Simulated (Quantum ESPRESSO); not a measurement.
# VO2: which magnetic order is lowest, part 3 of 3

Aim: find out which collinear order of VO2 costs least.

Quantum ESPRESSO 7.5; LDA with U = 3.2 eV on V d (ortho-atomic projectors); plane waves with GBRV 1.5 LDA potentials, no spin-orbit coupling.

So far, absolute magnetization (μB): step 2 (run 1, typed as ferro ++) 3.25; step 3 (run 2 (antiferro +−)) 2.24.

## (5) A faulty input

As a test, an input with a fault in it is run.

File pw.in:

```
&CONTROL
  calculation = 'scf'
  prefix = 'pwscf'
  outdir = './tmp'
  pseudo_dir = './pseudo'
  disk_io = 'nowf'
/
&SYSTEM
  ibrav = 0
  nat = 6
  ntyp = 2
  ecutwfc = 40
  ecutrho = 280
  nbnd = 37
  occupations = 'smearing'
  smearing = 'fd'
  degauss = 0.00734986
  nspin = 2
  starting_magnetization(1) = 0.1538
  starting_magnetization(2) = 0
/
&ELECTRONS
  conv_thr = 1.2d-08
  electron_maxstep = 100
  mixing_beta = 0.3
/
ATOMIC_SPECIES
V      50.9415 v_lda_v1.4.uspp.F.UPF
O      15.9990 o_lda_v1.2.uspp.F.UPF
CELL_PARAMETERS bohr
   4.4787540000    0.0000000000    0.0000000000
   0.0000000000    4.5295120000    0.0000000000
   0.0000000000    0.0000000000    3.0375100000
ATOMIC_POSITIONS crystal
V       0.0000000000    0.0000000000    0.5000000000
V       0.5000000000    0.5000000000    0.0000000000
O       0.2902670000    0.3083260000    0.5000000000
O       0.7097330000    0.6916740000    0.5000000000
O       0.2097330000    0.8083260000    0.0000000000
O       0.7902670000    0.1916740000    0.0000000000
K_POINTS automatic
8 8 8 0 0 0
HUBBARD {ortho-atomic}
U V-3d 3.2000
```

The run is started by

```
OMP_NUM_THREADS=1 mpirun -n 2 pw.x -nk 2 -in pw.in > pw.out
```

Output:

```text
[banner, memory and clock lines left out]
Program PWSCF v.7.5 starts

     Message from routine setup:
     using ibrav=0 with symmetry is DISCOURAGED, use correct ibrav instead

     bravais-lattice index     =            0
     lattice parameter (alat)  =       4.4788  a.u.
     unit-cell volume          =      61.6207 (a.u.)^3
     number of atoms/cell      =            6
     number of atomic types    =            2
     number of electrons       =        50.00
     number of Kohn-Sham states=           37
     kinetic-energy cutoff     =      40.0000  Ry
     charge density cutoff     =     280.0000  Ry
     scf convergence threshold =      1.2E-08
     mixing beta               =       0.3000
     number of iterations used =            8  plain     mixing
     Exchange-correlation= SLA  PZ   NOGX NOGC
                           (   1   1   0   0   0   0   0)
     Hubbard projectors: ortho-atomic
     Hubbard parameters of DFT+U (Dudarev formulation) in eV:
     U(V-3d) =  3.2000

     Internal variables: lda_plus_u =T, lda_plus_u_kind = 0

     Internal variables: orbital_resolved =F, hub_pot_fix =F, apply_U = F

     [... lines left out ...]
     PseudoPot. # 1 for V  read from file:
     v_lda_v1.4.uspp.F.UPF
     Pseudo is Ultrasoft + core correction, Zval = 13.0

     PseudoPot. # 2 for O  read from file:
     o_lda_v1.2.uspp.F.UPF
     Pseudo is Ultrasoft + core correction, Zval =  6.0

     atomic species   valence    mass     pseudopotential
     V                13.00    50.94150     V ( 1.00)
     O                 6.00    15.99900     O ( 1.00)

     Starting magnetic structure
     atomic species   magnetization
     V               0.154
     O               0.000

      8 Sym. Ops., with inversion, found ( 4 have fractional translation)

   Cartesian axes

     site n.     atom                  positions (alat units)
         1        V      tau(   1) = (   0.0000000   0.0000000   0.3391021  )
         2        V      tau(   2) = (   0.5000000   0.5056665   0.0000000  )
         3        O      tau(   3) = (   0.2902670   0.3118203   0.3391021  )
         4        O      tau(   4) = (   0.7097330   0.6995128   0.3391021  )
         5        O      tau(   5) = (   0.2097330   0.8174868   0.0000000  )
         6        O      tau(   6) = (   0.7902670   0.1938463   0.0000000  )

     number of k points=   125  Fermi-Dirac smearing, width (Ry)=  0.0073

     Number of k-points >= 100: set verbosity='high' to print them.

     Dense  grid:     4839 G-vectors     FFT dimensions: (  24,  30,  18)

     Smooth grid:     2077 G-vectors     FFT dimensions: (  20,  20,  16)

     Check: negative core charge=   -0.000006
     Generating pointlists ...
     new r_m :   0.1757 (alat units)  0.7871 (a.u.) for type    1
     new r_m :   0.1757 (alat units)  0.7871 (a.u.) for type    2

     Initial potential from superposition of free atoms

     starting charge      49.9979, renormalised to      50.0000

     STARTING HUBBARD OCCUPATIONS:

     =================== HUBBARD OCCUPATIONS ===================
     ------------------------ ATOM    1 ------------------------
     Tr[ns(  1)] (up, down, total) =   3.00000  0.00000  3.00000
     Atomic magnetic moment for atom   1 =   3.00000
     [... lines left out ...]
     ------------------------ ATOM    2 ------------------------
     Tr[ns(  2)] (up, down, total) =   3.00000  0.00000  3.00000
     Atomic magnetic moment for atom   2 =   3.00000
     [... lines left out ...]
     Number of occupied Hubbard levels =    6.0000

     Atomic wfc used for Hubbard projectors are orthogonalized

     Starting wfcs are   36 randomized atomic wfcs +    1 random wfcs

     Self-consistent Calculation

     iteration #  1     ecut=    40.00 Ry     beta= 0.30
     Davidson diagonalization with overlap
     ethr =  1.00E-02,  avg # of iterations =  5.2

     =================== HUBBARD OCCUPATIONS ===================
     ------------------------ ATOM    1 ------------------------
     Tr[ns(  1)] (up, down, total) =   3.45422  3.16884  6.62307
     Atomic magnetic moment for atom   1 =   0.28538
     [... lines left out ...]
     ------------------------ ATOM    2 ------------------------
     Tr[ns(  2)] (up, down, total) =   3.45422  3.16884  6.62307
     Atomic magnetic moment for atom   2 =   0.28538
     [... lines left out ...]
     Number of occupied Hubbard levels =   13.2461

     total energy              =    -380.48060611 Ry
     estimated scf accuracy    <       2.97981244 Ry

     total magnetization       =     0.82 Bohr mag/cell
     absolute magnetization    =     0.82 Bohr mag/cell

     [... further iterations left out ...]

     iteration # 10     ecut=    40.00 Ry     beta= 0.30
     Davidson diagonalization with overlap
     ethr =  1.45E-10,  avg # of iterations =  1.7

     Magnetic moment per site  (integrated on atomic sphere of radius R)
     atom   1 (R=0.176)  charge=  5.3183  magn= -0.0000
     atom   2 (R=0.176)  charge=  5.3183  magn= -0.0000
     atom   3 (R=0.176)  charge=  3.2889  magn=  0.0000
     atom   4 (R=0.176)  charge=  3.2889  magn=  0.0000
     atom   5 (R=0.176)  charge=  3.2889  magn=  0.0000
     atom   6 (R=0.176)  charge=  3.2889  magn=  0.0000

     End of self-consistent calculation

     =================== HUBBARD OCCUPATIONS ===================
     ------------------------ ATOM    1 ------------------------
     Tr[ns(  1)] (up, down, total) =   3.38545  3.38546  6.77091
     Atomic magnetic moment for atom   1 =  -0.00001
     [... lines left out ...]
     ------------------------ ATOM    2 ------------------------
     Tr[ns(  2)] (up, down, total) =   3.38545  3.38546  6.77091
     Atomic magnetic moment for atom   2 =  -0.00001
     [... lines left out ...]
     Number of occupied Hubbard levels =   13.5418

     Number of k-points >= 100: set verbosity='high' to print the bands.

     the Fermi energy is    91.7909 ev

!    total energy              =    -380.23836942 Ry
     estimated scf accuracy    <          8.1E-09 Ry
     smearing contrib. (-TS)   =      -0.00183770 Ry
     internal energy E=F+TS    =    -380.23653172 Ry

     The total energy is F=E-TS. E is the sum of the following terms:
     one-electron contribution =     227.16446183 Ry
     hartree contribution      =      37.50186246 Ry
     xc contribution           =     -88.57992601 Ry
     ewald contribution        =    -556.82282655 Ry
     Hubbard energy            =       0.49989655 Ry

     total magnetization       =    -0.00 Bohr mag/cell
     absolute magnetization    =     0.00 Bohr mag/cell

     convergence has been achieved in  10 iterations
```

Elapsed: 24 s, on 2 MPI ranks of Arm Neoverse V1, shared host; peak memory 0.16 GiB; 48 s of CPU time.

The run converged, but its input is faulty, so its numbers are not to be trusted.

The fault in the input: cell vectors in angstrom declared as bohr.

The two runs compared:

```
                   quantity  this run  same start on sound input  difference
        largest moment (μB)         0                    0.99057      -0.991
         magnetization (μB)         0                          2          -2
absolute magnetization (μB)         0                      3.254       -3.25
```

One result that differs is the largest moment, 0 μB against 0.991 μB.

## (6) Energies of the orders

An order is kept where moments of 0.15 μB or more survive with the typed signs; meshes match where a doubled cell samples the same k points as the first cell.

Orders:

```
               start        final state  typed order kept  energy over the lowest (meV a seeded atom)  largest site moment (μB)  net moment (μB a cell of the first run)  mesh matched  CPU time (s)
            ferro ++      ferromagnetic               yes                                       240.7                    0.9906                                        2           yes           659
        antiferro +-  antiferromagnetic               yes                                           0                     0.821                                        0           yes         541.7
no spin polarisation       non-magnetic                 -                                       648.8                         0                                        0           yes         483.8
```

## (7) Fillings of the first corrected shells

```
       start  type  spin             occupation numbers
    ferro ++     V    up  0.338 0.351 0.367 0.574 0.637
    ferro ++     V  down  0.090 0.128 0.151 0.275 0.286
    ferro ++     V    up  0.338 0.351 0.367 0.574 0.637
    ferro ++     V  down  0.090 0.128 0.151 0.275 0.286
antiferro +-    V1    up  0.199 0.236 0.319 0.365 0.985
antiferro +-    V1  down  0.085 0.162 0.180 0.280 0.330
antiferro +-    V2    up  0.085 0.162 0.180 0.280 0.330
antiferro +-    V2  down  0.199 0.236 0.319 0.365 0.985
```

## (8) Summary of results

```json
{
  "moments, largest by run": "0.991, 0.821, 0 μB",
  "spread of the energies of the runs with moments": "241 meV a seeded atom"
}
```

In words: Under a U these runs seem to end in unlike orbital states: the fillings of their corrected shells differ, or their energies lie too far apart for exchange alone. The differences are then no exchange energies, and the ranking says little of the magnetic order. Seeding all runs from one set of occupation matrices is the usual remedy. Energies are free energies at an electronic temperature of 1160 K, which lowers moments and differences where the moments are itinerant.

[Logs and program files are shortened in this print: banners, set-up blocks, solver, clock and traceback lines can be left out without a mark of their own.]

[Logs are printed without paths, hosts, clocks, repeated set-up lines and the standing remarks that a program may print on its own settings, such as how far it seeks lower states.]

[Hosts, paths, dates, database ids (printed as entryN), source tags and the programs' standing remarks are cut or masked in the printed files.]

[Where a cell is said to come from a database of computed structures, the database is the Materials Project.]
